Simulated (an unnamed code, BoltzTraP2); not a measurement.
## CuRhO2: deformation potentials from strained cells

What does a small strain do to the gap and valleys of CuRhO2? The cell was relaxed beforehand at this level; its volume lies 4.6 % under that of the starting entry.

Program: the unnamed code. Level of theory: DFT LDA, scalar-relativistic, plane waves, PAW. Results are calculated unless marked as measured.

The database entry behind the starting cell differs from later determinations by our own check (c about 0.4 % long), so it need not match the best structure at ambient conditions.

### Step 1. The structure

The structure is trigonal, space group R-3m (No. 166). Conventional cell: a = 3.043 Å, b = 3.043 Å, c = 16.720 Å, α = 90.00°, β = 90.00°, γ = 120.00°. Nearest to Cu lie 2 O at 1.80 Å. Nearest to Rh lie 6 O at 2.02 Å. Nearest to O lie 1 Cu at 1.80 Å and 3 Rh at 2.02 Å. Farther neighbours and most contacts between anions are not listed.

Coordinates:

```cif
data_structure
_symmetry_space_group_name_H-M 'P 1'
_symmetry_Int_Tables_number 1
_cell_length_a 5.8437
_cell_length_b 5.8437
_cell_length_c 5.8437
_cell_angle_alpha 30.188
_cell_angle_beta 30.188
_cell_angle_gamma 30.188
_cell_volume 44.71
loop_
_atom_site_label
_atom_site_type_symbol
_atom_site_fract_x
_atom_site_fract_y
_atom_site_fract_z
_atom_site_occupancy
Cu1 Cu 0.00000 0.00000 0.00000 1
Rh2 Rh 0.50000 0.50000 0.50000 1
O3 O 0.10752 0.10752 0.10752 1
O4 O 0.89248 0.89248 0.89248 1
```

### Step 2. Tighter thresholds

The runs that follow take small differences, which need a base closer to rest than an ordinary relaxation gives.

Input file input.yaml:

```yaml
crystal:
  lattice:
    - [1.5217284481, 0.8785703292, 5.5732650299]
    - [-1.5217284481, 0.8785703292, 5.5732650299]
    - [0.0, -1.7571406583, 5.5732650299]
  atoms:
    - { symbol: Cu, position: [1.0, 0.0, 0.0] }
    - { symbol: Rh, position: [0.5, 0.5, 0.5] }
    - { symbol: O, position: [0.1075167692, 0.1075167692, 0.1075167692] }
    - { symbol: O, position: [0.8924832308, 0.8924832308, 0.8924832308] }
kpoints:
  mp_grid: { grid: [12, 12, 12] }
hamiltonian:
  xc: lda
scf:
  occupations: { method: fixed }
output:
  forces: true
  stress: true
  eigenvalues: true
relax:
  adjacent_minimum: "off"
  f_tol: 0.001
  max_steps: 60
  cell: { stress_tol: 0.01 }
```

Command:

```
dft run input.yaml --threads 2 --pin off --max-ram 5120MiB --backend cpu --events-out ev --progress --plain --runs-dir out
```

Numbers of over 12 decimals in the logs are rounded to 6 here.

The program printed:

```text
[...]
cell:  # Å, volume = 44.7073 Å³
    - [1.521787, 0.878604, 5.572888]
    - [-1.521787, 0.878604, 5.572888]
    - [0, -1.757209, 5.572888]
  atoms:
    - { symbol: Cu, position: [1.0, 0.0, 0.0] }
    - { symbol: Rh, position: [0.500000, 0.500000, 0.500000] }
    - { symbol: O, position: [0.107516, 0.107516, 0.107516] }
    - { symbol: O, position: [0.892484, 0.892484, 0.892484] }
[key lines of the parts left out:]
SCF converged after 8 iterations
Free energy (F): -13942.469192 eV
Fermi energy:    13.051014 eV
P = ⅓ Tr σ = -0.0019 GPa (-0.019 kbar)
```

Elapsed: 11 s, on 2 threads of AMD EPYC 9R45, shared host; peak memory 0.56 GiB.

Little changed from the start: no atom moved by 0.005 Å and no cell edge by 0.1 %.

Numbers from this step:

| Property | Result |
| --- | --- |
| free energy | -13942.4692 eV |
| pressure | -0.001892 GPa |
| energy per atom | -3485.6173 eV |
| volume per atom | 11.18 Å³ |
| VBM k | 0.1667, -0.5, -0.1667 |
| CBM k | 0.08333, 0.4167, 0.4167 |
| gap on the ground-state mesh | 0.7554 eV |
| direct gap on the ground-state mesh | 1.097 eV |

### Step 3. Effective masses

Central differences along 13 directions give the curvature at each extremum. Two step lengths are used, which the caption names.

Input file input.yaml:

```yaml
crystal:
  lattice:
    - [1.5217873144, 0.8786043156, 5.5728879313]
    - [-1.5217873144, 0.8786043156, 5.5728879313]
    - [0.0, -1.7572086312, 5.5728879313]
  atoms:
    - { symbol: Cu, position: [1.0, 0.0, 0.0] }
    - { symbol: Rh, position: [0.5, 0.5, 0.5] }
    - { symbol: O, position: [0.1075155578, 0.1075155578, 0.1075155578] }
    - { symbol: O, position: [0.8924844422, 0.8924844422, 0.8924844422] }
kpoints:
  mp_grid: { grid: [12, 12, 12] }
hamiltonian:
  xc: lda
scf:
  occupations: { method: gaussian, width: 0.01 }
  n_extra_bands: 10
output:
  eigenvalues: true
  eigenstates:
    kpoints:
      - [0.093829197, 0.419965114, 0.419965114]
      - [0.095766797, 0.418027514, 0.419965114]
      - [0.09494787, 0.421083788, 0.417727766]
      - [0.100924818, 0.427060735, 0.427060735]
      - [0.095990308, 0.419386046, 0.41838307]
      - [0.094408265, 0.417804002, 0.421547158]
      - [0.100216649, 0.423612386, 0.424982476]
      - [0.090181925, 0.413577662, 0.414947752]
      [... 151 more points cut here ...]
checkpoint:
  read: start.run
  write: ck
  compress: false
  write_wavefunctions: false
  write_every: 100000
```

The program printed:

```text
[...]
Crystal: 4 atoms, lattice volume = 44.707 Å³
Basis set: ecut = 420 eV, 865 PW (Γ), FFT grids on a1−a3, a2−a3, a3
Bands: 34, of which v1, the nominal top of the filled ones, is band 24 counted from 1 (23 counted from 0)
Symmetry: 12 space group operations
[...]
k-points: 189 of 1728
[...]
--- Band table (eV; the first three rows and the last of 189) ---
  k-point 0: bands = [... 20 lower, 10.9539, 11.3719, 11.3719, 12.3170, 15.3578, 16.0576, 16.0576, 19.5201, ... 6 higher]
  k-point 1: bands = [... 20 lower, 10.9782, 11.4851, 11.5910, 12.3380, 15.4516, 15.8438, 15.9942, 19.8505, ... 6 higher]
  k-point 2: bands = [... 20 lower, 11.0667, 11.6891, 12.0380, 12.4094, 15.3196, 15.7587, 15.8361, 20.5913, ... 6 higher]
  k-point 188: bands = [... 20 lower, 11.2003, 11.8322, 11.8322, 12.8316, 15.7258, 15.7258, 16.4652, 18.0454, ... 6 higher]
[key lines of the parts left out:]
SCF converged after 2 iterations
Free energy (F): -13942.469192 eV
Fermi energy:    13.428717 eV
```

It took 2.6 s on 2 threads; peak memory 0.55 GiB.

Numbers from this step:

| Quantity | Value |
| --- | --- |
| gap | 0.7178 eV |
| least direct gap at the extrema | 1.081 eV |

Principal masses from central differences at 0.008 and 0.03 1/Å; none where several bands meet, where no mass tensor could be fitted or where the gap at the point is too small for a parabola. Band extrema:

```csv
band,point,k1,k2,k3,valleys in the zone,degeneracy,E - E_VBM (eV),direct gap there (eV),m1 (m_e),m2 (m_e),m3 (m_e),DOS mass of one valley (m_e),conductivity mass (m_e),non-parabolicity (1/eV)
conduction,"(0.09,0.42,0.42)",0.0938,0.42,0.42,6,1,0.7178,1.081,0.366,0.571,0.969,0.587,0.544,-
valence,"(0,-0.64,-0.37)",-0.0036,0.3607,-0.3667,6,1,0,2.017,1.14,1.76,5.34,2.21,1.84,-
valence,"(0.35,0.51,0.51)",0.3539,-0.4944,-0.4944,6,1,-0.2204,1.939,1.01,5.48,8.91,3.66,2.33,-
```

The refined gap is 0.718 eV, 38 meV under the value on the ground-state mesh, which misses an extremum.

### Step 4. Strained cell: uniform, +0.5 %

Uniform scaling of the cell gives the volume potentials and the stiffness against it.

The cell differs from the one that the last finished run ended in (a 5.843 → 5.873 Å, b 5.843 → 5.873 Å, c 5.843 → 5.873 Å).

Input file input.yaml:

```yaml
crystal:
  lattice:
    - [1.5293962509, 0.8829973372, 5.600752371]
    - [-1.5293962509, 0.8829973372, 5.600752371]
    - [0.0, -1.7659946743, 5.600752371]
  atoms:
    - { symbol: Cu, position: [1.0, 0.0, 0.0] }
    - { symbol: Rh, position: [0.5, 0.5, 0.5] }
    - { symbol: O, position: [0.1075155578, 0.1075155578, 0.1075155578] }
    - { symbol: O, position: [0.8924844422, 0.8924844422, 0.8924844422] }
kpoints:
  mp_grid: { grid: [9, 9, 9] }
hamiltonian:
  xc: lda
scf:
  occupations: { method: gaussian, width: 0.01 }
  n_extra_bands: 7
output:
  forces: true
  stress: true
  eigenvalues: true
  eigenstates:
    kpoints:
      - [-0.093829197, -0.419965114, -0.419965114]
      - [-0.419965114, -0.093829197, -0.419965114]
      - [-0.419965114, -0.419965114, -0.093829197]
      - [0.003567218, -0.360722096, 0.366689975]
      - [0.003567218, 0.366689975, -0.360722096]
      - [-0.360722096, 0.003567218, 0.366689975]
      - [0.366689975, 0.003567218, -0.360722096]
      - [-0.360722096, 0.366689975, 0.003567218]
      - [0.366689975, -0.360722096, 0.003567218]
  write_potential: true
  volumetric_format: npy
relax:
  adjacent_minimum: "off"
  f_tol: 0.002
  max_steps: 30
```

The program printed:

```text
[...]
--- Relaxed structure (4 steps of the walk, 4 accepted, 0 SCFs on fresh bases) ---
  F+E_penalty+E_count = -13942.46244887 eV   max|allowed force component| = 4.353e-5 eV/Å
  atoms:
    - { symbol: Cu, position: [1.0, 0.0, 5.551115123125783e-17] }
    - { symbol: Rh, position: [0.5, 0.5, 0.5] }
    - { symbol: O, position: [0.107634, 0.107634, 0.107634] }
    - { symbol: O, position: [0.892366, 0.892366, 0.892366] }
[key lines of the parts left out:]
SCF converged after 5 iterations
Free energy (F): -13942.462449 eV
Fermi energy:    13.110606 eV
P = ⅓ Tr σ = -3.1712 GPa (-31.712 kbar)
```

Elapsed: 3.9 s, on 2 threads; peak memory 0.48 GiB.

Hardly anything moved in the relaxation; the energy changed by under 0.2 meV an atom.

From the run's Fermi level; bands 1 to 24 are filled. Levels at the listed points:

```csv
k1,k2,k3,band 22 (eV),band 23 (eV),band 24 (eV),band 25 (eV),band 26 (eV),band 27 (eV)
-0.0938,-0.42,-0.42,-1.297,-1.099,-0.6877,0.3591,2.337,3.639
-0.42,-0.0938,-0.42,-1.297,-1.099,-0.6877,0.3591,2.337,3.639
-0.42,-0.42,-0.0938,-1.297,-1.099,-0.6877,0.3591,2.337,3.639
0.0036,-0.3607,0.3667,-1.629,-0.8934,-0.3323,1.635,1.745,3.988
0.0036,0.3667,-0.3607,-1.629,-0.8934,-0.3323,1.635,1.745,3.988
-0.3607,0.0036,0.3667,-1.629,-0.8934,-0.3323,1.635,1.745,3.988
0.3667,0.0036,-0.3607,-1.629,-0.8934,-0.3323,1.635,1.745,3.988
-0.3607,0.3667,0.0036,-1.629,-0.8934,-0.3323,1.635,1.745,3.988
0.3667,-0.3607,0.0036,-1.629,-0.8934,-0.3323,1.635,1.745,3.988
```

The pressure is -3.17 GPa.

### Step 5. Strained cell: uniform, -0.5 %

The opposite sign, so that central differences cancel the even orders.

The cell differs from the one that the last finished run ended in (a 5.873 → 5.814 Å, b 5.873 → 5.814 Å, c 5.873 → 5.814 Å).

input.yaml: that of step 4 with these lines changed.

```diff
@@ -2,5 +2,5 @@
   lattice:
-    - [1.5293962509, 0.8829973372, 5.600752371]
-    - [-1.5293962509, 0.8829973372, 5.600752371]
-    - [0.0, -1.7659946743, 5.600752371]
+    - [1.5141783778, 0.874211294, 5.5450234916]
+    - [-1.5141783778, 0.874211294, 5.5450234916]
+    - [0.0, -1.748422588, 5.5450234917]
   atoms:
```

The program printed:

```text
[...]
Crystal: 4 atoms, lattice volume = 44.040 Å³
Basis set: ecut = 420 eV, 841 PW (Γ), FFT grids on a1−a2, a2, −a2+a3
Bands: 31, of which v1, the nominal top of the filled ones, is band 24 counted from 1 (23 counted from 0)
Symmetry: 12 space group operations
[...]
k-points: 85 of 729
[...]
--- Relaxed structure (4 steps of the walk, 4 accepted, 0 SCFs on fresh bases) ---
  F+E_penalty+E_count = -13942.46229310 eV   max|allowed force component| = 1.856e-4 eV/Å
  atoms:
    - { symbol: Cu, position: [1.0, 5.551115123125783e-17, -5.551115123125783e-17] }
    - { symbol: Rh, position: [0.5, 0.5, 0.5] }
    - { symbol: O, position: [0.107399, 0.107399, 0.107399] }
    - { symbol: O, position: [0.892601, 0.892601, 0.892601] }
[key lines of the parts left out:]
SCF converged after 5 iterations
Free energy (F): -13942.462293 eV
Fermi energy:    13.759437 eV
P = ⅓ Tr σ = 3.4192 GPa (34.192 kbar)
```

Wall time 3.8 s (2 threads); peak memory 0.48 GiB; 7.3 s of CPU time.

No atom moved by 0.005 Å in the relaxation.

From the run's Fermi level; bands 1 to 24 are filled. Levels at the listed points:

```csv
k1,k2,k3,band 22 (eV),band 23 (eV),band 24 (eV),band 25 (eV),band 26 (eV),band 27 (eV)
-0.0938,-0.42,-0.42,-1.383,-1.169,-0.7306,0.3854,2.396,3.718
-0.42,-0.0938,-0.42,-1.383,-1.169,-0.7306,0.3854,2.396,3.718
-0.42,-0.42,-0.0938,-1.383,-1.169,-0.7306,0.3854,2.396,3.718
0.0036,-0.3607,0.3667,-1.715,-0.9495,-0.3597,1.708,1.792,3.973
0.0036,0.3667,-0.3607,-1.715,-0.9495,-0.3597,1.708,1.792,3.973
-0.3607,0.0036,0.3667,-1.715,-0.9495,-0.3597,1.708,1.792,3.973
0.3667,0.0036,-0.3607,-1.715,-0.9495,-0.3597,1.708,1.792,3.973
-0.3607,0.3667,0.0036,-1.715,-0.9495,-0.3597,1.708,1.792,3.973
0.3667,-0.3607,0.0036,-1.715,-0.9495,-0.3597,1.708,1.792,3.973
```

The pressure is 3.42 GPa.

### Step 6. Strained cell: along x, +0.5 %

A stretch along x gives the potentials and stresses for that axis.

input.yaml: that of step 5 with these lines changed.

```diff
@@ -2,5 +2,5 @@
   lattice:
-    - [1.5141783778, 0.874211294, 5.5450234916]
-    - [-1.5141783778, 0.874211294, 5.5450234916]
-    - [0.0, -1.748422588, 5.5450234917]
+    - [1.5293962509, 0.8786043156, 5.5728879313]
+    - [-1.5293962509, 0.8786043156, 5.5728879313]
+    - [0.0, -1.7572086312, 5.5728879313]
   atoms:
```

The program printed:

```text
[...]
Crystal: 4 atoms, lattice volume = 44.931 Å³
Basis set: ecut = 420 eV, 865 PW (Γ), FFT grids on a1−a2, a2, −a2+a3
Bands: 31, of which v1, the nominal top of the filled ones, is band 24 counted from 1 (23 counted from 0)
Symmetry: 4 space group operations
[...]
k-points: 205 of 729
[...]
--- Relaxed structure (4 steps of the walk, 4 accepted, 0 SCFs on fresh bases) ---
  F+E_penalty+E_count = -13942.46830634 eV   max|allowed force component| = 5.825e-4 eV/Å
  atoms:
    - { symbol: Cu, position: [1.0, 0.0, 5.551115123125783e-17] }
    - { symbol: Rh, position: [0.5, 0.5, 0.5] }
    - { symbol: O, position: [0.107019, 0.107019, 0.108879] }
    - { symbol: O, position: [0.892981, 0.892981, 0.891121] }
[key lines of the parts left out:]
SCF converged after 5 iterations
Free energy (F): -13942.468306 eV
Fermi energy:    13.325051 eV
P = ⅓ Tr σ = -0.9405 GPa (-9.405 kbar)
```

The job ended after 8.8 s (2 threads; peak memory 0.58 GiB).

No atom moved by 0.005 Å in the relaxation.

From the run's Fermi level; bands 1 to 24 are filled. Levels at the listed points:

```csv
k1,k2,k3,band 22 (eV),band 23 (eV),band 24 (eV),band 25 (eV),band 26 (eV),band 27 (eV)
-0.0938,-0.42,-0.42,-1.319,-1.128,-0.7135,0.3666,2.356,3.663
-0.42,-0.0938,-0.42,-1.319,-1.128,-0.7135,0.3666,2.356,3.663
-0.42,-0.42,-0.0938,-1.304,-1.131,-0.7035,0.3775,2.368,3.678
0.0036,-0.3607,0.3667,-1.664,-0.9217,-0.342,1.644,1.761,3.977
0.0036,0.3667,-0.3607,-1.664,-0.921,-0.3421,1.644,1.761,3.977
-0.3607,0.0036,0.3667,-1.664,-0.9217,-0.342,1.644,1.761,3.977
0.3667,0.0036,-0.3607,-1.664,-0.921,-0.3421,1.644,1.761,3.977
-0.3607,0.3667,0.0036,-1.661,-0.9091,-0.3377,1.666,1.757,3.987
0.3667,-0.3607,0.0036,-1.661,-0.9091,-0.3377,1.666,1.757,3.987
```

### Step 7. Strained cell: along x, -0.5 %

The opposite sign, so that central differences cancel the even orders.

input.yaml: that of step 6 with these lines changed.

```diff
@@ -2,4 +2,4 @@
   lattice:
-    - [1.5293962509, 0.8786043156, 5.5728879313]
-    - [-1.5293962509, 0.8786043156, 5.5728879313]
+    - [1.5141783778, 0.8786043156, 5.5728879313]
+    - [-1.5141783778, 0.8786043156, 5.5728879313]
     - [0.0, -1.7572086312, 5.5728879313]
```

The program printed:

```text
[...]
Crystal: 4 atoms, lattice volume = 44.484 Å³
Basis set: ecut = 420 eV, 845 PW (Γ), FFT grids on a1−a2, a2, −a2+a3
Bands: 31, of which v1, the nominal top of the filled ones, is band 24 counted from 1 (23 counted from 0)
Symmetry: 4 space group operations
[...]
k-points: 205 of 729
[...]
--- Relaxed structure (4 steps of the walk, 4 accepted, 0 SCFs on fresh bases) ---
  F+E_penalty+E_count = -13942.46827048 eV   max|allowed force component| = 7.747e-4 eV/Å
  atoms:
    - { symbol: Cu, position: [1.0, 0.0, -5.551115123125783e-17] }
    - { symbol: Rh, position: [0.500000, 0.500000, 0.500000] }
    - { symbol: O, position: [0.108025, 0.108025, 0.106115] }
    - { symbol: O, position: [0.891975, 0.891975, 0.893885] }
[key lines of the parts left out:]
SCF converged after 5 iterations
Free energy (F): -13942.468270 eV
Fermi energy:    13.535845 eV
P = ⅓ Tr σ = 0.9578 GPa (9.578 kbar)
```

Run time: 8.6 s. Hardware: 2 threads; peak memory 0.58 GiB.

No atom moved by 0.005 Å in the relaxation.

From the run's Fermi level; bands 1 to 24 are filled. Levels at the listed points:

```csv
k1,k2,k3,band 22 (eV),band 23 (eV),band 24 (eV),band 25 (eV),band 26 (eV),band 27 (eV)
-0.0938,-0.42,-0.42,-1.357,-1.137,-0.6998,0.3805,2.38,3.698
-0.42,-0.0938,-0.42,-1.357,-1.137,-0.6998,0.3805,2.38,3.698
-0.42,-0.42,-0.0938,-1.371,-1.132,-0.7111,0.3699,2.366,3.683
0.0036,-0.3607,0.3667,-1.676,-0.9168,-0.3461,1.698,1.782,3.988
0.0036,0.3667,-0.3607,-1.675,-0.9175,-0.346,1.698,1.782,3.988
-0.3607,0.0036,0.3667,-1.676,-0.9168,-0.3461,1.698,1.782,3.988
0.3667,0.0036,-0.3607,-1.675,-0.9175,-0.346,1.698,1.782,3.988
-0.3607,0.3667,0.0036,-1.679,-0.9301,-0.3509,1.681,1.781,3.978
0.3667,-0.3607,0.0036,-1.679,-0.9301,-0.3509,1.681,1.781,3.978
```

### Step 8. Strained cell: along z, +0.5 %

A stretch along z gives the potentials and stresses for that axis.

input.yaml: that of step 7 with these lines changed.

```diff
@@ -2,5 +2,5 @@
   lattice:
-    - [1.5141783778, 0.8786043156, 5.5728879313]
-    - [-1.5141783778, 0.8786043156, 5.5728879313]
-    - [0.0, -1.7572086312, 5.5728879313]
+    - [1.5217873144, 0.8786043156, 5.600752371]
+    - [-1.5217873144, 0.8786043156, 5.600752371]
+    - [0.0, -1.7572086312, 5.600752371]
   atoms:
```

The program printed:

```text
[...]
Crystal: 4 atoms, lattice volume = 44.931 Å³
Basis set: ecut = 420 eV, 871 PW (Γ), FFT grids on a1−a2, a2, −a2+a3
Bands: 31, of which v1, the nominal top of the filled ones, is band 24 counted from 1 (23 counted from 0)
Symmetry: 12 space group operations
[...]
k-points: 85 of 729
[...]
--- Relaxed structure (4 steps of the walk, 4 accepted, 0 SCFs on fresh bases) ---
  F+E_penalty+E_count = -13942.46769971 eV   max|allowed force component| = 2.466e-4 eV/Å
  atoms:
    - { symbol: Cu, position: [1.000000, -5.551115123125783e-17, 0.0] }
    - { symbol: Rh, position: [0.500000, 0.500000, 0.500000] }
    - { symbol: O, position: [0.107383, 0.107383, 0.107383] }
    - { symbol: O, position: [0.892617, 0.892617, 0.892617] }
[key lines of the parts left out:]
SCF converged after 5 iterations
Free energy (F): -13942.467700 eV
Fermi energy:    13.320808 eV
P = ⅓ Tr σ = -1.3739 GPa (-13.739 kbar)
```

Run time: 3.9 s. Hardware: 2 threads; peak memory 0.48 GiB.

From the run's Fermi level; bands 1 to 24 are filled. Levels at the listed points:

```csv
k1,k2,k3,band 22 (eV),band 23 (eV),band 24 (eV),band 25 (eV),band 26 (eV),band 27 (eV)
-0.0938,-0.42,-0.42,-1.347,-1.107,-0.6833,0.3633,2.349,3.662
-0.42,-0.0938,-0.42,-1.347,-1.107,-0.6833,0.3633,2.349,3.662
-0.42,-0.42,-0.0938,-1.347,-1.107,-0.6833,0.3633,2.349,3.662
0.0036,-0.3607,0.3667,-1.644,-0.8998,-0.3414,1.673,1.764,3.99
0.0036,0.3667,-0.3607,-1.644,-0.8998,-0.3414,1.673,1.764,3.99
-0.3607,0.0036,0.3667,-1.644,-0.8998,-0.3414,1.673,1.764,3.99
0.3667,0.0036,-0.3607,-1.644,-0.8998,-0.3414,1.673,1.764,3.99
-0.3607,0.3667,0.0036,-1.644,-0.8998,-0.3414,1.673,1.764,3.99
0.3667,-0.3607,0.0036,-1.644,-0.8998,-0.3414,1.673,1.764,3.99
```

(Part 1 of 2 ends here.)

[Launcher and loader lines and one remark on files are left out of these logs.]

[Logs are printed without paths, hosts, clocks, repeated set-up lines and the standing remarks that a program may print on its own settings, such as how far it seeks lower states.]

[Hosts, paths, dates, database ids (printed as entryN), source tags and the programs' standing remarks are cut or masked in the printed files.]
